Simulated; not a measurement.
# SiC (Moissanite 3C, F-43m): modes against biaxial strain in the (001) plane

Wanted: the shifts of the zone-centre modes of SiC (Moissanite 3C, F-43m) with strain.

Main program and level: unnamed code; DFT LDA, scalar-relativistic, plane waves, PAW; PAW set soft_1.

**1. The starting structure**

It takes space group F-43m (No. 216, cubic). Conventional cell: a = 4.358 Å, b = 4.358 Å, c = 4.358 Å, α = 90.00°, β = 90.00°, γ = 90.00°. Nearest to C lie 4 Si at 1.89 Å. Nearest to Si lie 4 C at 1.89 Å. Farther neighbours are not listed.

**2. Relaxation**

The cell and atoms are relaxed, since residual forces and stress would shift the frequencies.

input.yaml reads:

```yaml
crystal:
  lattice:
    - [0.0, 2.179, 2.179]
    - [2.179, 0.0, 2.179]
    - [2.179, 2.179, 0.0]
  atoms:
    - { symbol: C, position: [0.75, 0.75, 0.75] }
    - { symbol: Si, position: [0.0, 0.0, 0.0] }
kpoints:
  mp_grid: { grid: [10, 10, 10] }
hamiltonian:
  xc: lda
  pseudopotentials: { kind: paw, paw: { folder: soft_1 }, xc_functional: pbe }
scf:
  occupations: { method: gaussian, width: 0.02 }
output:
  forces: true
  stress: true
  eigenvalues: true
  write_density: true
  write_potential: true
  elf: true
  volumetric_format: npy
relax:
  adjacent_minimum: "off"
  f_tol: 0.005
  max_steps: 80
  cell: { stress_tol: 0.05 }
```

Command:

```
$ dft run input.yaml --threads 4 --pin off --max-ram 10240MiB --backend cpu --events-out ev --progress --plain --runs-dir out
```

Numbers of over 12 decimals in the logs are rounded to 6 here.

The log of the run:

```text
Engine: dft, aarch64-unknown-linux-gnu
Pseudopotentials: kind: paw
Pseudopotential: C, paw, valence charge 4, recommended cutoff 420 eV (normal), soft_1/C.paw
Pseudopotential: Si, paw, valence charge 4, recommended cutoff 420 eV (normal), soft_1/Si.paw
Functional definition: SPW92
  exchange = slater_x
  correlation = pw_c
Crystal: 2 atoms, lattice volume = 20.692 Å³
Basis set: ecut = 420 eV, 411 PW (Γ)
Bands: 8, of which v1, the nominal top of the filled ones, is band 4 counted from 1 (3 counted from 0)
Symmetry: 24 space group operations
Space group: F-43m (ITA 216), of the structure as read, at distance tolerance 2.7e-5 Å
k-points: 47 of 1000 (time reversal used)
Non-local potential: C, projectors of the file, l = 0: 2, l = 1: 2, l = 2: 1
Non-local potential: Si, projectors of the file, l = 0: 2, l = 1: 2, l = 2: 1
PAW form: soft (Blöchl's): semilocal exchange-correlation on the pseudo side does not see the compensation charge
PAW frozen core: C, regenerated for the run's functional, and the local potential with it (the file was generated under x = pbe(κ = 0.804, μ = 0.219515), c = pbe(β = 0.066725))
PAW frozen core: Si, regenerated for the run's functional, and the local potential with it (the file was generated under x = pbe(κ = 0.804, μ = 0.219515), c = pbe(β = 0.066725))
PAW one-centre angular grid: C, 110 points (default); XC on 64 Gauss nodes
PAW one-centre angular grid: Si, 110 points (default); XC on 64 Gauss nodes
Initial density: superposition of atomic densities (chi_scale 0.1, normalization cell, long waves kept (reshape's long-wave potential 0.00 eV rms))
Initial wavefunctions: pseudopotential atomic-orbital guess
Functional: x = slater, c = lda
SCF iter   1: F=—  HF=-853.735336 eV  |F-HF|=—  |Δ(HF+E_count)|=         —  Δρ=1.37e-1  dr2=4.76e0  ethr=3.10e-3  ⟨swp⟩=6.1  Hψ=3207  notcnv=0
preconditioner: auto → none  [insulator: Δε(μ)=3.327 eV  Ē_g=14.658 eV  σ=0.020 eV  W_gap=1.00  n_scr=0 (ndim 8)  ℏωp=23.1 eV  f_vac=0.000  D(μ)=0.00/eV (n_scr^D=0)  ε∞_Penn≈3.5]
SCF iter   2: F=—  HF=-852.310339 eV  |F-HF|=—  |Δ(HF+E_count)|=    1.42e0  Δρ=5.07e-2  dr2=3.54e-1  ethr=3.10e-3  ⟨swp⟩=3.1  Hψ=1305  notcnv=0
SCF iter   3: F=—  HF=-852.207830 eV  |F-HF|=—  |Δ(HF+E_count)|=   1.03e-1  Δρ=1.88e-2  dr2=3.86e-2  ethr=3.10e-3  ⟨swp⟩=2.3  Hψ=795  notcnv=0
SCF iter   4: F=—  HF=-852.199179 eV  |F-HF|=—  |Δ(HF+E_count)|=   8.65e-3  Δρ=1.34e-3  dr2=1.92e-4  ethr=4.82e-4  ⟨swp⟩=2.0  Hψ=561  notcnv=0
SCF iter   5: F=—  HF=-852.199252 eV  |F-HF|=—  |Δ(HF+E_count)|=   7.22e-5  Δρ=1.68e-4  dr2=1.88e-6  ethr=2.41e-6  ⟨swp⟩=2.4  Hψ=557  notcnv=0
SCF iter   6: F=—  HF=-852.199252 eV  |F-HF|=—  |Δ(HF+E_count)|=   2.36e-7  Δρ=3.53e-5  dr2=1.14e-7  ethr=1.25e-9  ⟨swp⟩=10.3  Hψ=2786  notcnv=0
SCF iter   7: F=-852.199252 eV  HF=-852.199252 eV  |F-HF|=4.22e-10  |Δ(HF+E_count)|=   2.86e-8  Δρ=5.35e-6  dr2=2.24e-9  ethr=1.25e-9  ⟨swp⟩=7.0  Hψ=1639  notcnv=0
SCF 1 converged in 7 iterations: F = -852.199252 eV  dr2 = 2.24e-9
  greatest PAW one-centre occupation: 0.639 electrons in one spin orbital (limit 2), on the C atom at site 0 (counted from 0), in its partial waves of l = 0
relax step   1: F+E_penalty+E_count = -852.19925176 eV  Δ(F+E_penalty+E_count) = +0.000e0 eV  max|allowed force component| = 3.701e-16 eV/Å  Δτ_max = 0.0000 Å  P = -4.419 GPa  Ω = 20.692 Å³  (7 SCF iters, dr2 threshold 1.00e-7 eV, accepted)
Crystal: 2 atoms, lattice volume = 20.475 Å³
Initial density: handed on by an earlier stage of this run
Initial wavefunctions: those handed on with the density
iter 1 solved again at ethr=2.35e-5 eV; its pass at ethr=3.10e-3 eV (dr2=1.88e-3 eV) is discarded
SCF iter   1: F=—  HF=-852.204584 eV  |F-HF|=—  |Δ(HF+E_count)|=         —  Δρ=2.69e-3  dr2=1.83e-3  ethr=2.35e-5  ⟨swp⟩=1.2  Hψ=3318  notcnv=0
preconditioner: auto → none  [insulator: Δε(μ)=1.345 eV  Ē_g=14.023 eV  σ=0.020 eV  W_gap=1.00  n_scr=0 (ndim 8)  ℏωp=23.2 eV  f_vac=0.000  D(μ)=0.00/eV (n_scr^D=0)  ε∞_Penn≈3.7]
SCF iter   2: F=—  HF=-852.204006 eV  |F-HF|=—  |Δ(HF+E_count)|=   5.78e-4  Δρ=7.58e-4  dr2=1.01e-4  ethr=2.29e-5  ⟨swp⟩=2.5  Hψ=729  notcnv=0
SCF iter   3: F=—  HF=-852.203972 eV  |F-HF|=—  |Δ(HF+E_count)|=   3.47e-5  Δρ=2.02e-4  dr2=7.12e-6  ethr=1.26e-6  ⟨swp⟩=2.6  Hψ=549  notcnv=0
SCF iter   4: F=-852.203968 eV  HF=-852.203968 eV  |F-HF|=2.13e-8  |Δ(HF+E_count)|=   3.32e-6  Δρ=2.20e-5  dr2=6.05e-8  ethr=2.50e-9  ⟨swp⟩=6.6  Hψ=2238  notcnv=0
SCF 2 converged in 4 iterations: F = -852.203968 eV  dr2 = 6.05e-8
  greatest PAW one-centre occupation: 0.641 electrons in one spin orbital (limit 2), on the C atom at site 0 (counted from 0), in its partial waves of l = 0
relax step   2: F+E_penalty+E_count = -852.20396844 eV  Δ(F+E_penalty+E_count) = -4.717e-3 eV  max|allowed force component| = 7.401e-17 eV/Å  Δτ_max = 0.0000 Å  P = -2.105 GPa  Ω = 20.475 Å³  energy of the carried Pulay correction = +2.774e-4 eV  (4 SCF iters, dr2 threshold 2.00e-7 eV, accepted)
Crystal: 2 atoms, lattice volume = 20.281 Å³
iter 1 solved again at ethr=1.93e-5 eV; its pass at ethr=3.10e-3 eV (dr2=1.55e-3 eV) is discarded
SCF iter   1: F=—  HF=-852.205971 eV  |F-HF|=—  |Δ(HF+E_count)|=         —  Δρ=2.45e-3  dr2=1.51e-3  ethr=1.93e-5  ⟨swp⟩=1.2  Hψ=3285  notcnv=0
preconditioner: auto → none  [insulator: Δε(μ)=1.334 eV  Ē_g=14.110 eV  σ=0.020 eV  W_gap=1.00  n_scr=0 (ndim 8)  ℏωp=23.3 eV  f_vac=0.000  D(μ)=0.00/eV (n_scr^D=0)  ε∞_Penn≈3.7]
SCF iter   2: F=—  HF=-852.205493 eV  |F-HF|=—  |Δ(HF+E_count)|=   4.78e-4  Δρ=6.83e-4  dr2=7.97e-5  ethr=1.88e-5  ⟨swp⟩=2.5  Hψ=729  notcnv=0
SCF iter   3: F=—  HF=-852.205466 eV  |F-HF|=—  |Δ(HF+E_count)|=   2.72e-5  Δρ=1.87e-4  dr2=5.90e-6  ethr=9.96e-7  ⟨swp⟩=2.6  Hψ=548  notcnv=0
SCF iter   4: F=-852.205463 eV  HF=-852.205463 eV  |F-HF|=1.87e-8  |Δ(HF+E_count)|=   2.76e-6  Δρ=2.06e-5  dr2=5.33e-8  ethr=2.50e-9  ⟨swp⟩=6.4  Hψ=2138  notcnv=0
SCF 3 converged in 4 iterations: F = -852.205463 eV  dr2 = 5.33e-8
  greatest PAW one-centre occupation: 0.642 electrons in one spin orbital (limit 2), on the C atom at site 0 (counted from 0), in its partial waves of l = 0
relax step   3: F+E_penalty+E_count = -852.20546310 eV  Δ(F+E_penalty+E_count) = -1.495e-3 eV  max|allowed force component| = 1.203e-16 eV/Å  Δτ_max = 0.0000 Å  P = +0.062 GPa  Ω = 20.281 Å³  energy of the carried Pulay correction = +5.272e-4 eV  (4 SCF iters, dr2 threshold 2.00e-7 eV, accepted)
[...]
relax step   4: F+E_penalty+E_count = -852.20545710 eV  Δ(F+E_penalty+E_count) = +5.994e-6 eV  max|allowed force component| = 9.946e-17 eV/Å  Δτ_max = 0.0000 Å  P = +0.000 GPa  Ω = 20.286 Å³  energy of the carried Pulay correction = +5.201e-4 eV  (3 SCF iters, dr2 threshold 9.49e-9 eV, accepted)
Initial wavefunctions: pseudopotential atomic-orbital guess (no wavefunctions were taken with the density)
iter 1 solved again at ethr=1.23e-7 eV; its pass at ethr=3.10e-3 eV (dr2=9.87e-6 eV) is discarded
SCF iter   1: F=—  HF=-852.204955 eV  |F-HF|=—  |Δ(HF+E_count)|=         —  Δρ=6.28e-5  dr2=1.06e-7  ethr=1.23e-7  ⟨swp⟩=3.1  Hψ=4431  notcnv=0
preconditioner: auto → none  [insulator: Δε(μ)=1.301 eV  Ē_g=14.096 eV  σ=0.020 eV  W_gap=1.00  n_scr=0 (ndim 8)  ℏωp=23.3 eV  f_vac=0.000  D(μ)=0.00/eV (n_scr^D=0)  ε∞_Penn≈3.7]
SCF iter   2: F=—  HF=-852.204955 eV  |F-HF|=—  |Δ(HF+E_count)|=   2.25e-7  Δρ=3.11e-5  dr2=2.49e-8  ethr=1.32e-9  ⟨swp⟩=2.3  Hψ=558  notcnv=0
SCF iter   3: F=—  HF=-852.204955 eV  |F-HF|=—  |Δ(HF+E_count)|=   2.85e-8  Δρ=7.70e-6  dr2=5.09e-9  ethr=3.11e-10  ⟨swp⟩=2.0  Hψ=537  notcnv=0
SCF iter   4: F=-852.204955 eV  HF=-852.204955 eV  |F-HF|=9.09e-13  |Δ(HF+E_count)|=  1.97e-10  Δρ=5.50e-7  dr2=1.79e-11  ethr=1.00e-12  ⟨swp⟩=4.9  Hψ=1814  notcnv=0
SCF 5 converged in 4 iterations: F = -852.204955 eV  dr2 = 1.79e-11
relax step   5: F+E_penalty+E_count = -852.20495544 eV  Δ(F+E_penalty+E_count) = +5.017e-4 eV  max|allowed force component| = 7.170e-17 eV/Å  Δτ_max = 0.0000 Å  P = -0.041 GPa  Ω = 20.286 Å³  stress off target by 4.06e-2 GPa  SCF on the basis re-selected at this cell (its energy is not comparable with the rows above)  (4 SCF iters)
basis re-selected at this cell: Δ(F+E_penalty+E_count) = +5.017e-4 eV, ΔP = -0.041 GPa vs the last step (what re-selecting the basis moved, of the pressure what is left beyond the Pulay correction that the steps carried, after the strain that the cell walked since its last selection, with what the two solves' SCF thresholds leave and, on support functions, any second-order correction that the steps lacked; it is no m [...]
SCF converged after 4 iterations
Free energy (F): -852.204955 eV
Harris-Foulkes:  -852.204955 eV  (|F-HF|=9.09e-13)
Internal energy: -852.204955 eV  (E = F + TS)
E sigma→0 (E₀):  -852.204955 eV
Fermi energy:    10.146731 eV
--- Per-component energies (eV) ---
  E_band       = 28.623212
  E_kinetic    = 134.314714
  E_local      = -95.856424  (includes V_loc(G=0)·N_el)
  E_nonlocal   = 47.391120
  E_hartree    = 31.336274
  E_xc         = -105.209988
  E_vxc        = -109.124426  (∫ρ·V_xc dr)
  E_paw        = -577.657827  (= ΣΔE_a)
  E_vpaw       = -10.774355  (= ΣTr[D̂ρ^β])
  E_aug_tail   = 0.000048  (compensation charges beyond the density's cutoff)
  E_ewald      = -286.670034
  E_core_change = 0.147163  (= ΣΔE_core)
  E_smearing   = -0.000000  (= −TS)
  E_closure    = 0.000000  (closes the sum)
  Σ components = -852.204955   (vs F -852.204955, Δ=0.00e0)
--- Forces (eV/Å), atoms counted from 1 ---
  atom   1  C      0.00000000    -0.00000000    -0.00000000
  atom   2  Si    -0.00000000    -0.00000000     0.00000000
  max |Σ_I F_I| component: 1.25e-16 eV/Å
--- Stress (GPa, compression-positive) ---
       -0.040648       0.000000       0.000000
       -0.000000      -0.040648       0.000000
        0.000000       0.000000      -0.040648
  P = ⅓ Tr σ = -0.0406 GPa (-0.406 kbar)
--- Band table (eV; the first three rows and the last of 47) ---
  k-point 0: bands = ["-5.9834", "9.4964", "9.4964", "9.4964", "15.9893", "16.8289", "16.8289", "16.8289"]
  k-point 1: bands = ["-5.7843", "8.4950", "9.3614", "9.3614", "16.1727", "17.0735", "17.0735", "17.1538"]
  k-point 2: bands = ["-5.1953", "6.3654", "9.0513", "9.0513", "15.8219", "17.4293", "17.4293", "18.3660"]
  k-point 46: bands = ["-0.5599", "2.3083", "4.5896", "4.8244", "14.1450", "17.5559", "19.5945", "20.7197"]
--- Relaxed structure (4 steps of the walk, 4 accepted, 1 SCFs on fresh bases) ---
  F+E_penalty+E_count = -852.20495544 eV   max|allowed force component| = 7.170e-17 eV/Å   (the final SCF, on the basis selected at the relaxed cell)
  cell:  # Å, volume = 20.2862 Å³
    - [0, 2.164662, 2.164662]
    - [2.164662, 0, 2.164662]
    - [2.164662, 2.164662, 0]
  atoms:
    - { symbol: C, position: [0.75, 0.75, 0.75] }
    - { symbol: Si, position: [0, 0, 0] }
```

Wall time 1.6 s (4 threads of Arm Neoverse V2, shared host); peak memory 0.28 GiB.

Relaxation path:

| step | energy less that of the first step (eV) | largest force component (eV/Å) | pressure (GPa) | volume (Å³) |
| --- | --- | --- | --- | --- |
| 1 | 0.0000 | 0.0000 | -4.42 | 20.69 |
| 2 | -0.0047 | 0.0000 | -2.11 | 20.47 |
| 3 | -0.0062 | 0.0000 | 0.06 | 20.28 |
| 4 | -0.0062 | 0.0000 | 0.00 | 20.29 |
| 5* | -0.0057 | 0.0000 | -0.04 | 20.29 |

Relaxation steps marked * repeat the geometry before them on a plane-wave basis chosen anew for their cell, so energy and pressure can jump there.

Forces are held to the 24 operations that the run works with; a distortion that breaks them can't arise in this run.

| conventional cell, symmetrised | before | after | change |
| --- | --- | --- | --- |
| a (Å) | 4.358 | 4.329 | -0.7 % |
| b (Å) | 4.358 | 4.329 | -0.7 % |
| c (Å) | 4.358 | 4.329 | -0.7 % |
| volume (Å³/atom) | 10.35 | 10.14 | -2.0 % |

The relaxed structure:

```xyz
2
Lattice="0.0000 2.1647 2.1647 2.1647 0.0000 2.1647 2.1647 2.1647 0.0000" Properties=species:S:1:pos:R:3 pbc="T T T"
C     3.2470    3.2470    3.2470
Si    0.0000    0.0000    0.0000
```

Numbers from this step:

- pressure: -0.04065 GPa
- gap on the k-mesh: 1.301 eV
- volume per atom: 10.14 Å³

Electrostatic potential energy in the ac plane of a cell with a along [110], b along [-110] and c along [001] of the cube at fractional y = 0.500, with atoms of C and Si within 0.2 Å of it. With pseudopotentials it is smooth inside the atoms' cores, unlike the true potential.

Ten even steps from '0' (-43 eV) to '9' (13 eV), each cell a mean:
```
89999999889999998
26999996248999984
02899982006999950
04766773016766761
57633367567433476
98448448986376379
98535358997354379
99743479998533689
99987899999888899
99999999999999999
99999999999999999
99999999999999999
```
Columns run along a (6.1 Å; values clipped at the 3rd and 97th percentile), rows up along c (4.3 Å), edges of the conventional cell, whose origin can differ from the input's. Atoms in or near the plane, at fractional coordinates: C at (0.50, 0.75), C at (0.00, 0.75), Si at (0.75, 0.50), Si at (0.25, 0.50).

Valence density in the ac plane of a cell with a along [110], b along [-110] and c along [001] of the cube at fractional y = 0.500, with atoms of C and Si within 0.2 Å of it. It is the smooth field of the valence electrons, not physical close to the nuclei.

Ten even steps from '_' (0.1 e/Å³) to '@' (1.7 e/Å³), each cell a mean:
```
--::..______..::----..________..--
%%++::______::++%%##--..____..--##
@@%%==......==%%@@@@**::....::**@@
@@%%++::..::++%%@@@@**--::::--##@@
**++==::..::==++****++--....--++**
::::::..__..::::::::::::____::::::
__....______....__......____....__
____..........________........____
______......____________....______
__________________________________
__________________________________
..______________....____________..
```
Columns run along a (6.1 Å), rows up along c (4.3 Å), edges of the conventional cell, whose origin can differ from the input's. Atoms in or near the plane, at fractional coordinates: C at (0.50, 0.75), C at (0.00, 0.75), Si at (0.75, 0.50), Si at (0.25, 0.50).

ELF in the ac plane of a cell with a along [110], b along [-110] and c along [001] of the cube at fractional y = 0.500, with atoms of C and Si within 0.2 Å of it. It is the smooth field of the valence electrons, not physical close to the nuclei.

Values, 7 rows by 16 columns, each cell a mean:
```
0.70 0.63 0.39 0.12 0.07 0.26 0.55 0.69 0.70 0.63 0.39 0.12 0.07 0.26 0.55 0.69
0.21 0.63 0.73 0.46 0.35 0.65 0.74 0.37 0.21 0.63 0.73 0.46 0.35 0.65 0.74 0.37
0.64 0.85 0.87 0.53 0.38 0.77 0.89 0.73 0.64 0.85 0.87 0.53 0.38 0.77 0.89 0.73
0.54 0.60 0.45 0.28 0.30 0.34 0.58 0.57 0.54 0.60 0.45 0.28 0.30 0.34 0.58 0.57
0.10 0.18 0.27 0.34 0.35 0.30 0.22 0.13 0.10 0.18 0.27 0.34 0.35 0.30 0.22 0.13
0.07 0.08 0.14 0.20 0.22 0.17 0.10 0.07 0.07 0.08 0.14 0.20 0.22 0.17 0.10 0.07
0.39 0.25 0.09 0.04 0.04 0.06 0.17 0.34 0.39 0.25 0.09 0.04 0.04 0.06 0.17 0.34
```
Columns run along a (6.1 Å), rows up along c (4.3 Å), edges of the conventional cell, whose origin can differ from the input's. Atoms in or near the plane, at fractional coordinates: C at (0.50, 0.75), C at (0.00, 0.75), Si at (0.75, 0.50), Si at (0.25, 0.50).

In this step the volume went from 10.35 to 10.14 Å³/atom.

**3. Tight relaxation**

Phonons need small forces and stress, so the relaxation is finished with tight tolerances on 12×12×12 k points.

input.yaml reads:

```yaml
crystal:
  lattice:
    - [0.0, 2.1646624425, 2.1646624425]
    - [2.1646624425, 0.0, 2.1646624425]
    - [2.1646624425, 2.1646624425, 0.0]
  atoms:
    - { symbol: C, position: [0.75, 0.75, 0.75] }
    - { symbol: Si, position: [0.0, 0.0, 0.0] }
kpoints:
  mp_grid: { grid: [12, 12, 12] }
hamiltonian:
  xc: lda
  pseudopotentials: { kind: paw, paw: { folder: soft_1 }, xc_functional: pbe }
scf:
  occupations: { method: fixed }
output:
  forces: true
  stress: true
  eigenvalues: true
relax:
  adjacent_minimum: "off"
  f_tol: 0.001
  max_steps: 60
  cell: { stress_tol: 0.01 }
```

The log of the run:

```text
[...]
Crystal: 2 atoms, lattice volume = 20.286 Å³
Basis set: ecut = 420 eV, 411 PW (Γ)
Bands: 8, of which v1, the nominal top of the filled ones, is band 4 counted from 1 (3 counted from 0)
Symmetry: 24 space group operations
[...]
k-points: 72 of 1728 (time reversal used)
[...]
0.000000       0.000000      -0.000044
  P = ⅓ Tr σ = -0.0000 GPa (-0.000 kbar)
--- Band table (eV; the first three rows and the last of 72) ---
[...]
--- Relaxed structure (3 steps of the walk, 3 accepted, 1 SCFs on fresh bases) ---
[...]
cell:  # Å, volume = 20.2826 Å³
    - [0, 2.164534, 2.164534]
    - [2.164534, 0, 2.164534]
    - [2.164534, 2.164534, 0]
  atoms:
    - { symbol: C, position: [0.75, 0.75, 0.75] }
    - { symbol: Si, position: [0, 0, 0] }
[key lines of the parts left out:]
SCF converged after 4 iterations
Free energy (F): -852.205128 eV
Fermi energy:    9.498478 eV
```

Elapsed: 1.6 s, on 4 threads; peak memory 0.28 GiB.

Little changed from the start: no atom moved by 0.005 Å and no cell edge by 0.1 %.

This step gave:

| Property | Result |
| --- | --- |
| pressure | -4.44e-5 GPa |

The forces vanish by symmetry and the pressure is 0.000 GPa, within the tolerances set. The cell now holds 10.14 Å³/atom.

(Part 1 of 3 ends here.)

[Logs are printed without paths, hosts, clocks, repeated set-up lines and the standing remarks that a program may print on its own settings, such as how far it seeks lower states.]

[Hosts, paths, dates, database ids (printed as entryN), source tags and the programs' standing remarks are cut or masked in the printed files.]
